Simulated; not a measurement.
# Ba2HN: what the settings do to the optical spectrum

Aim: to see which settings the spectrum of Ba2HN depends on, and what each costs.

Main program and level: unnamed code; DFT, PBE, plane-wave PAW, default files, scalar-relativistic, independent-particle optical response without local fields.

In doubt: masses and optical values from hybrid runs of this build are listed as unsure, which bears on optical spectra.

## Step 1: Set-up

It takes space group R-3m (No. 166, trigonal). Conventional cell: a = 4.026 Å, b = 4.026 Å, c = 20.493 Å, α = 90.00°, β = 90.00°, γ = 120.00°. Nearest to Ba lie 3 N at 2.77 Å and 3 H at 3.01 Å. N has 6 Ba at 2.77 Å nearest. Nearest to H lie 6 Ba at 3.01 Å. Farther neighbours and most contacts between anions are not listed.

Structure file:

```
Ba N H
1.0
     2.01300    1.16221    6.83100
    -2.01300    1.16221    6.83100
     0.00000   -2.32441    6.83100
Ba N H
2 1 1
Direct
  0.75996 0.75996 0.75996
  0.24004 0.24004 0.24004
  0.50000 0.50000 0.50000
  0.00000 0.00000 0.00000
```

## Step 2: Spectrum

With the density converged, the vertical transitions are summed over the zone.

Contents of input.yaml:

```yaml
crystal:
  lattice:
    - [2.013, 1.1622060919, 6.831]
    - [-2.013, 1.1622060919, 6.831]
    - [0.0, -2.3244121838, 6.831]
  atoms:
    - { symbol: Ba, position: [0.75996, 0.75996, 0.75996] }
    - { symbol: Ba, position: [0.24004, 0.24004, 0.24004] }
    - { symbol: "N", position: [0.5, 0.5, 0.5] }
    - { symbol: H, position: [0.0, 0.0, 0.0] }
kpoints:
  mp_grid: { grid: [7, 7, 7] }
scf:
  occupations: { method: fixed }
hamiltonian:
  xc: pbe
  pseudopotentials: { kind: paw }
output:
  optics:
    e_range: [0, 20]
    de: 0.05
    sigma: 0.15
    nscf_kmesh: { grid: [8, 8, 8] }
    bands: { spectra_wanted_up_to: 20 }
```

Command:

```
$ dft run input.yaml --threads 4 --pin off --max-ram 8192MiB --backend cpu --events-out ev --progress --plain --runs-dir out
```

Numbers of over 12 decimals in the logs are rounded to 6 here.

Output:

```text
[...]
Crystal: 4 atoms, lattice volume = 95.888 Å³
Basis set: ecut = 420 eV, 1895 PW (Γ), FFT grids on a1−a3, a2−a3, a3
Bands: 17, of which v1, the nominal top of the filled ones, is band 13 counted from 1 (12 counted from 0)
[...]
Space group: R-3m (ITA 166), of the structure as read, at distance tolerance 4.6e-5 Å
k-points: 44 of 343
[...]
preconditioner: auto → Resta (q_TF=auto, 2.195 Å⁻¹)  ε∞=3.7  [insulator: Δε(μ)=1.212 eV  Ē_g=10.911 eV  n_scr=22 (ndim 8)  ℏωp=17.8 eV  f_vac=0.000  ε∞_Penn≈3.7]
[...]
SCF 1 converged in 10 iterations: F = -12300.989849 eV  dr2 = 4.33e-13
[...]
SCF converged after 10 iterations
Free energy (F): -12300.989849 eV
[...]
Fermi energy:    7.741249 eV
[...]
(head of the table of spectra)
# eps_inf(xx yy zz) = 7.239655 7.239655 7.251082
# eps_inf_bands = all
# eps_inf_summed_bands(xx yy zz) = 7.211792 7.211792 7.222612
# eps_inf_completed(xx yy zz) = 7.239655 7.239655 7.251082
# k_sum = mesh_cells
# eps2_relative_error = 0.0022
# eps_inf_relative_error = 0.0037
# f_sum_n_eff(xx yy zz) = 23.468049 23.468049 23.450694 of n_electrons = 26.000000
# f_sum_n_eff_momentum_only(xx yy zz) = 21.264590 21.264590 21.225445
# n_bands = 57
# n_bands_set_by = photon_energy
# valid_up_to_ev = 21.170429
# evaluated_top_ev = 51.700000
# all_electron_strengths = true
# band_completion = completed
# lanczos_steps = 10
# wanted_up_to_ev = 20.000000
# change_inside_cells = 0.0003 (estimated)
```

Run time: 29 s. Hardware: 4 threads of Intel Xeon Platinum 8488C (Sapphire Rapids), shared host; peak memory 1.4 GiB; 1.9 min of CPU time.

This step gave:

| Quantity | Value |
| --- | --- |
| electronic dielectric constant ε∞, mean over x, y and z (by symmetry where fewer were run) | 7.243 |
| absorption onset, first axis (α over 10⁴ cm⁻¹, or the direct gap if that lies higher) | 1.378 eV |
| main peak of Im epsilon, first axis | 3.088 eV |
| photocurrent from vertical transitions in a film 500 nm thick on a perfect mirror (two passes), AM1.5G, no front reflection, all carriers collected | 32.55 mA/cm² |
| least direct gap on the mesh | 1.378 eV |
| bands summed | 57 |
| spectra valid up to | 21.17 eV |
| program's estimate of the k-sum error in Im epsilon | 0.22 % |
| electrons in the f-sum | 23.47 |

The Im ε has structure finer than the step of the table below, so its rows give means over 0.5 eV, whole bins alone (the curve runs from 0 to 20 eV). Peaks (eV: height): E ∥ x or y 3.10: 7.30, 4.85: 6.75, 13.70: 3.20, 15.15: 2.66; E ∥ z 2.35: 13.0, 6.85: 5.62, 14.30: 3.55.

Im ε against photon energy; means over each step:

| photon energy (eV) | E ∥ x or y | E ∥ z |
| --- | --- | --- |
| 0.5 | 0 | 0 |
| 1.0 | 0.00976 | 0.0152 |
| 1.5 | 1.07 | 0.722 |
| 2.0 | 3.98 | 3.79 |
| 2.5 | 6.89 | 10.5 |
| 3.0 | 6.90 | 6.67 |
| 3.5 | 5.72 | 5.31 |
| 4.0 | 5.10 | 2.80 |
| 4.5 | 5.24 | 2.74 |
| 5.0 | 6.18 | 3.63 |
| 5.5 | 4.87 | 5.02 |
| 6.0 | 4.03 | 5.25 |
| 6.5 | 3.06 | 5.20 |
| 7.0 | 3.29 | 5.26 |
| 7.5 | 3.29 | 4.33 |
| 8.0 | 2.58 | 2.49 |
| 8.5 | 1.76 | 1.20 |
| 9.0 | 1.60 | 1.23 |
| 9.5 | 2.04 | 1.56 |
| 10.0 | 1.27 | 0.935 |
| 10.5 | 0.739 | 0.400 |
| 11.0 | 0.461 | 0.361 |
| 11.5 | 0.641 | 0.446 |
| 12.0 | 0.823 | 0.516 |
| 12.5 | 0.700 | 0.643 |
| 13.0 | 0.620 | 0.605 |
| 13.5 | 2.59 | 1.65 |
| 14.0 | 2.65 | 2.76 |
| 14.5 | 1.91 | 2.91 |
| 15.0 | 2.32 | 2.15 |
| 15.5 | 2.51 | 1.85 |
| 16.0 | 2.28 | 2.66 |
| 16.5 | 2.11 | 2.33 |
| 17.0 | 1.91 | 2.19 |
| 17.5 | 1.89 | 2.42 |
| 18.0 | 1.97 | 2.05 |
| 18.5 | 2.10 | 2.23 |
| 19.0 | 2.14 | 2.44 |
| 19.5 | 1.75 | 2.00 |

## Step 3: Base functional on a coarse mesh, 5×5×5

A hybrid is affordable only on a coarse mesh and without interpolation, so the base functional is run as a yardstick in that way too.

input.yaml, the sections that differ from step 2:

```yaml
kpoints:
  mp_grid: { grid: [4, 4, 4] }
scf:
  occupations: { method: fixed }
  n_extra_bands: 16
output:
  optics:
    e_range: [0, 12]
    de: 0.05
    sigma: 0.2
    nscf_kmesh: { grid: [5, 5, 5] }
    kdotp_interpolation: "off"
    bands: scf
# crystal, hamiltonian: as in step 2
```

Output:

```text
[...]
Crystal: 4 atoms, lattice volume = 95.888 Å³
Basis set: ecut = 420 eV, 1895 PW (Γ), FFT grids on a1−a3, a2−a3, a3
Bands: 29, of which v1, the nominal top of the filled ones, is band 13 counted from 1 (12 counted from 0)
[...]
k-points: 13 of 64
[...]
SCF 1 converged in 10 iterations: F = -12300.983074 eV  dr2 = 4.13e-13
[...]
SCF converged after 10 iterations
Free energy (F): -12300.983074 eV
[...]
Fermi energy:    7.813587 eV
[...]
(head of the table of spectra)
# eps_inf(xx yy zz) = 6.959411 6.959411 7.006222
# eps_inf_bands = summed_by_request
# eps_inf_summed_bands(xx yy zz) = 6.959411 6.959411 7.006222
# k_sum = mesh_points (output.optics.kdotp_interpolation: off)
# eps_inf_relative_error = 0.0042
# f_sum_n_eff(xx yy zz) = 17.589538 17.589538 18.228978 of n_electrons = 26.000000
# f_sum_n_eff_momentum_only(xx yy zz) = 16.813049 16.813049 17.351966
# n_bands = 29
# valid_up_to_ev = 8.188874
# loss_band_truncation_warned_of = loss_summed_bands_xx loss_summed_bands_yy loss_summed_bands_zz
# evaluated_top_ev = 36.800000
# all_electron_strengths = true
```

Wall time 1.8 s (4 threads); peak memory 0.4 GiB.

Read-outs, printed or worked out from the files:

* electronic dielectric constant ε∞, mean over x, y and z (by symmetry where fewer were run): 6.975
* least direct gap on the mesh: 1.375 eV
* bands summed: 29
* spectra valid up to: 8.189 eV
* electrons in the f-sum: 17.59

The sum runs over mesh points 0.37 Å⁻¹ apart with no interpolation, so peaks are partly noise of the mesh, and static values can be far off.

The runs together, line E ∥ x or y. The Im ε, E ∥ x or y by photon energy; read off at these points:

| photon energy (eV) | base run | base functional on a coarse mesh, 5×5×5 |
| --- | --- | --- |
| 0.0 | 0 | 0 |
| 1.0 | 1.5e-4 | 0.00216 |
| 2.0 | 3.67 | 3.49 |
| 2.4 | 7.22 | 7.51 |
| 3.0 | 7.09 | 7.51 |
| 4.0 | 5.16 | 5.05 |
| 4.8 | 6.70 | 6.55 |
| 5.0 | 6.29 | 5.68 |
| 6.0 | 4.02 | 3.63 |
| 7.0 | 3.30 | 3.53 |
| 7.4 | 3.59 | 4.18 |
| 8.0 | 2.62 | 2.29 |
| 9.0 | 1.46 | - |
| 10.0 | 1.26 | - |
| 11.0 | 0.460 | - |
| 12.0 | 0.782 | - |
| 13.0 | 0.480 | - |
| 13.7 | 3.20 | - |
| 14.0 | 2.60 | - |
| 15.0 | 2.47 | - |
| 16.0 | 2.23 | - |
| 17.0 | 1.90 | - |
| 18.0 | 1.96 | - |
| 19.0 | 2.21 | - |
| 20.0 | 1.27 | - |

ε∞ goes from 7.24 to 6.98 and the least direct gap goes from 1.38 to 1.37 eV, in 6.1 % of the base run's time. The lines are 0.2 eV wide here and 0.15 eV there, which moves peaks by itself. This run lacks the estimate for the higher bands; the summed bands alone gave 7.22 in the other.

## Step 4: Hybrid HSE06

With a share of exact exchange the empty bands move up; the electron-hole attraction is still left out at this level.

This step: DFT, HSE06, plane-wave PAW, default files, scalar-relativistic, independent-particle optical response without local fields.

Edit input.yaml of step 3 so:

```diff
@@ -16,3 +16,3 @@
 hamiltonian:
-  xc: pbe
+  xc: hse06
   pseudopotentials: { kind: paw }
@@ -24,3 +24,2 @@
     nscf_kmesh: { grid: [5, 5, 5] }
-    kdotp_interpolation: "off"
     bands: scf
```

Output:

```text
[...]
Crystal: 4 atoms, lattice volume = 95.888 Å³
Basis set: ecut = 420 eV, 1895 PW (Γ), FFT grids on a1−a3, a2−a3, a3
Bands: 29, of which v1, the nominal top of the filled ones, is band 13 counted from 1 (12 counted from 0)
[...]
k-points: 13 of 64
[...]
SCF 3 converged in 6 iterations: F = -12310.468571 eV  dr2 = 8.40e-12
[...]
SCF 4 converged in 3 iterations: F = -12310.468571 eV  dr2 = 2.66e-12
[...]
Free energy (F): -12310.468571 eV
[...]
Fermi energy:    7.274677 eV
[...]
(head of the table of spectra)
# eps_inf(xx yy zz) = 5.119391 5.119391 5.163441
# eps_inf_bands = summed_by_request
# eps_inf_summed_bands(xx yy zz) = 5.119391 5.119391 5.163441
# k_sum = mesh_points (a hybrid's exchange is known at the k-points alone)
# f_sum_n_eff(xx yy zz) = 20.613233 20.613233 21.068093 of n_electrons = 26.000000
# f_sum_n_eff_momentum_only(xx yy zz) = 15.479530 15.479530 15.769077
# n_bands = 29
# valid_up_to_ev = 7.127963
[...]
# evaluated_top_ev = 41.050000
# all_electron_strengths = true
```

Elapsed: 16 min, on 4 threads; peak memory 1.8 GiB; 54 min of CPU time.

Read-outs, printed or worked out from the files:

* electronic dielectric constant ε∞, mean over x, y and z (by symmetry where fewer were run): 5.134
* least direct gap on the mesh: 2.256 eV
* spectra valid up to: 7.128 eV
* electrons in the f-sum: 20.61

The sum runs over mesh points 0.37 Å⁻¹ apart with no interpolation, so peaks are partly noise of the mesh and static values carry its error.

The runs together, line E ∥ x or y. The Im ε, E ∥ x or y by photon energy; read off at these points:

| photon energy (eV) | yardstick | hybrid HSE06 |
| --- | --- | --- |
| 0.750 | 0 | 0 |
| 1.000 | 0.00216 | 0 |
| 1.250 | 0.0831 | 0 |
| 1.500 | 0.893 | 0 |
| 1.750 | 3.09 | 5.2e-5 |
| 2.000 | 3.49 | 0.00791 |
| 2.250 | 6.79 | 0.186 |
| 2.350 | 7.52 | 0.513 |
| 2.500 | 7.08 | 1.50 |
| 2.750 | 6.12 | 2.55 |
| 3.000 | 7.51 | 3.39 |
| 3.100 | 7.85 | 4.78 |
| 3.250 | 6.91 | 5.78 |
| 3.500 | 5.49 | 4.42 |
| 3.750 | 5.16 | 5.18 |
| 3.900 | 5.87 | 5.81 |
| 3.950 | 5.57 | 5.84 |
| 4.000 | 5.05 | 5.79 |
| 4.250 | 4.37 | 4.71 |
| 4.500 | 5.29 | 3.46 |
| 4.750 | 6.56 | 3.84 |
| 5.000 | 5.68 | 3.81 |
| 5.250 | 5.96 | 3.21 |
| 5.500 | 5.24 | 4.34 |
| 5.750 | 4.21 | 5.43 |
| 5.850 | 4.08 | 5.80 |
| 6.000 | 3.63 | 5.49 |
| 6.250 | 3.27 | 5.44 |
| 6.500 | 3.12 | 4.70 |
| 6.750 | 2.67 | 3.98 |
| 7.000 | 3.53 | 3.50 |
| 7.250 | 4.48 | - |
| 7.500 | 3.61 | - |
| 7.750 | 2.75 | - |
| 8.000 | 2.29 | - |

Against “base functional on a coarse mesh, 5×5×5”: ε∞ goes from 6.98 to 5.13 and the least direct gap goes from 1.37 to 2.26 eV, at 542 times that run's time.

## Step 5: Functional LDA

The cell stays as it is, so only the potential changes with the functional.

This step: DFT, LDA, plane-wave PAW, default files, scalar-relativistic, independent-particle optical response without local fields.

Edit input.yaml of step 4 so:

```diff
@@ -11,8 +11,7 @@
 kpoints:
-  mp_grid: { grid: [4, 4, 4] }
+  mp_grid: { grid: [7, 7, 7] }
 scf:
   occupations: { method: fixed }
-  n_extra_bands: 16
 hamiltonian:
-  xc: hse06
+  xc: lda
   pseudopotentials: { kind: paw }
@@ -20,6 +19,6 @@
   optics:
-    e_range: [0, 12]
+    e_range: [0, 20]
     de: 0.05
-    sigma: 0.2
-    nscf_kmesh: { grid: [5, 5, 5] }
-    bands: scf
+    sigma: 0.15
+    nscf_kmesh: { grid: [8, 8, 8] }
+    bands: { spectra_wanted_up_to: 20 }
```

Output:

```text
[...]
Crystal: 4 atoms, lattice volume = 95.888 Å³
Basis set: ecut = 420 eV, 1895 PW (Γ), FFT grids on a1−a3, a2−a3, a3
Bands: 17, of which v1, the nominal top of the filled ones, is band 13 counted from 1 (12 counted from 0)
[...]
k-points: 44 of 343
[...]
SCF 1 converged in 10 iterations: F = -11951.024403 eV  dr2 = 5.69e-13
[...]
SCF converged after 10 iterations
Free energy (F): -11951.024403 eV
[...]
Fermi energy:    7.410535 eV
[...]
(head of the table of spectra)
# eps_inf(xx yy zz) = 7.724513 7.724513 7.761451
# eps_inf_bands = all
# eps_inf_summed_bands(xx yy zz) = 7.696520 7.696520 7.732834
# eps_inf_completed(xx yy zz) = 7.724513 7.724513 7.761451
# k_sum = mesh_cells
# eps2_relative_error = 0.0021
# eps_inf_relative_error = 0.0037
# f_sum_n_eff(xx yy zz) = 23.464056 23.464056 23.445068 of n_electrons = 26.000000
# f_sum_n_eff_momentum_only(xx yy zz) = 21.289325 21.289325 21.250900
# n_bands = 57
# n_bands_set_by = photon_energy
# valid_up_to_ev = 21.097635
# evaluated_top_ev = 51.650000
# all_electron_strengths = true
# band_completion = completed
# lanczos_steps = 11
# wanted_up_to_ev = 20.000000
# change_inside_cells = 0.0003 (estimated)
```

Wall time 32 s (4 threads); peak memory 1.4 GiB.

Read-outs, printed or worked out from the files:

* electronic dielectric constant ε∞, mean over x, y and z (by symmetry where fewer were run): 7.737
* absorption onset, first axis (α over 10⁴ cm⁻¹, or the direct gap if that lies higher): 1.280 eV
* main peak of Im epsilon, first axis: 2.319 eV
* photocurrent from vertical transitions in a film 500 nm thick on a perfect mirror (two passes), AM1.5G, no front reflection, all carriers collected: 35.62 mA/cm²
* least direct gap on the mesh: 1.280 eV
* bands summed: 57
* spectra valid up to: 21.10 eV
* program's estimate of the k-sum error in Im epsilon: 0.21 %
* electrons in the f-sum: 23.46

The Im ε, E ∥ x or y has structure finer than the step of the table below, so its rows give means over 0.5 eV, whole bins alone (the curve runs from 0 to 20 eV). Peaks (eV: height): base run 3.10: 7.30, 4.85: 6.75, 13.70: 3.20, 15.15: 2.66; functional LDA 2.30: 7.86, 4.65: 7.17, 13.50: 3.26, 14.90: 2.61.

The runs together, line E ∥ x or y. Table of Im ε, E ∥ x or y by photon energy; means over each step:

| photon energy (eV) | base run | functional LDA |
| --- | --- | --- |
| 0.5 | 0 | 0 |
| 1.0 | 0.00976 | 0.0630 |
| 1.5 | 1.07 | 1.81 |
| 2.0 | 3.98 | 5.11 |
| 2.5 | 6.89 | 7.35 |
| 3.0 | 6.90 | 7.23 |
| 3.5 | 5.72 | 6.09 |
| 4.0 | 5.10 | 5.05 |
| 4.5 | 5.24 | 6.07 |
| 5.0 | 6.18 | 5.62 |
| 5.5 | 4.87 | 4.72 |
| 6.0 | 4.03 | 3.86 |
| 6.5 | 3.06 | 3.12 |
| 7.0 | 3.29 | 3.25 |
| 7.5 | 3.29 | 3.18 |
| 8.0 | 2.58 | 2.61 |
| 8.5 | 1.76 | 1.83 |
| 9.0 | 1.60 | 1.64 |
| 9.5 | 2.04 | 2.03 |
| 10.0 | 1.27 | 1.25 |
| 10.5 | 0.739 | 0.741 |
| 11.0 | 0.461 | 0.614 |
| 11.5 | 0.641 | 0.726 |
| 12.0 | 0.823 | 0.881 |
| 12.5 | 0.700 | 0.520 |
| 13.0 | 0.620 | 1.21 |
| 13.5 | 2.59 | 3.05 |
| 14.0 | 2.65 | 2.25 |
| 14.5 | 1.91 | 1.83 |
| 15.0 | 2.32 | 2.54 |
| 15.5 | 2.51 | 2.36 |
| 16.0 | 2.28 | 2.18 |
| 16.5 | 2.11 | 1.95 |
| 17.0 | 1.91 | 1.87 |
| 17.5 | 1.89 | 1.84 |
| 18.0 | 1.97 | 1.95 |
| 18.5 | 2.10 | 2.00 |
| 19.0 | 2.14 | 2.03 |
| 19.5 | 1.75 | 1.60 |

ε∞ goes from 7.24 to 7.74, the least direct gap goes from 1.38 to 1.28 eV, the onset goes from 1.38 to 1.28 eV and the main peak goes from 3.09 to 2.32 eV, at about the same cost.

## Step 6: Functional r2SCAN

The geometry of step 2 again, with the functional and the cutoff changed.

One rung up from the GGA: a meta-GGA.

This step: DFT, r2SCAN, plane-wave PAW, default files, scalar-relativistic, independent-particle optical response without local fields.

Edit input.yaml of step 5 so:

```diff
@@ -15,3 +15,3 @@
 hamiltonian:
-  xc: lda
+  xc: r2scan
   pseudopotentials: { kind: paw }
```

Total energies of two functionals don't compare. The cutoff isn't typed and follows the default for these files.

Output:

```text
[...]
Crystal: 4 atoms, lattice volume = 95.888 Å³
Basis set: ecut = 500 eV, 2443 PW (Γ), FFT grids on a1−a3, a2−a3, a3, exchange–correlation on 120×120×216 points (64 copies of the dense FFT grid, shifted against one another)
Bands: 17, of which v1, the nominal top of the filled ones, is band 13 counted from 1 (12 counted from 0)
[...]
k-points: 44 of 343
[...]
SCF 1 converged in 9 iterations: F = -12332.344082 eV  dr2 = 8.47e-12
[...]
SCF converged after 9 iterations
Free energy (F): -12332.344082 eV
[...]
Fermi energy:    7.686042 eV
[...]
(head of the table of spectra)
# eps_inf(xx yy zz) = 6.377754 6.377754 6.400389
# eps_inf_bands = all
# eps_inf_summed_bands(xx yy zz) = 6.350275 6.350275 6.372313
# eps_inf_completed(xx yy zz) = 6.377754 6.377754 6.400389
# k_sum = mesh_cells
# eps2_relative_error = 0.0025
# eps_inf_relative_error = 0.0037
# f_sum_n_eff(xx yy zz) = 24.552992 24.552992 24.538342 of n_electrons = 26.000000
# f_sum_n_eff_momentum_only(xx yy zz) = 20.267449 20.267449 20.231454
# n_bands = 57
# n_bands_set_by = photon_energy
# valid_up_to_ev = 22.074677
# evaluated_top_ev = 53.550000
# all_electron_strengths = true
# band_completion = completed
# lanczos_steps = 9
# wanted_up_to_ev = 20.000000
# change_inside_cells = 0.0003 (estimated)
```

It took 52 s on 4 threads; peak memory 1.8 GiB; 3.4 min of CPU time.

Read-outs, printed or worked out from the files:

* electronic dielectric constant ε∞, mean over x, y and z (by symmetry where fewer were run): 6.385
* absorption onset, first axis (α over 10⁴ cm⁻¹, or the direct gap if that lies higher): 1.619 eV
* main peak of Im epsilon, first axis: 3.341 eV
* centre of weight of the strongest loss peak in the window: 10.98 eV
* photocurrent from vertical transitions in a film 500 nm thick on a perfect mirror (two passes), AM1.5G, no front reflection, all carriers collected: 24.22 mA/cm²
* least direct gap on the mesh: 1.605 eV
* spectra valid up to: 22.07 eV
* program's estimate of the k-sum error in Im epsilon: 0.25 %
* electrons in the f-sum: 24.55

(Part 1 of 2 ends here.)

[Logs are printed without paths, hosts, clocks, repeated set-up lines and the standing remarks that a program may print on its own settings, such as how far it seeks lower states.]

[Hosts, paths, dates, database ids (printed as entryN), source tags and the programs' standing remarks are cut or masked in the printed files.]
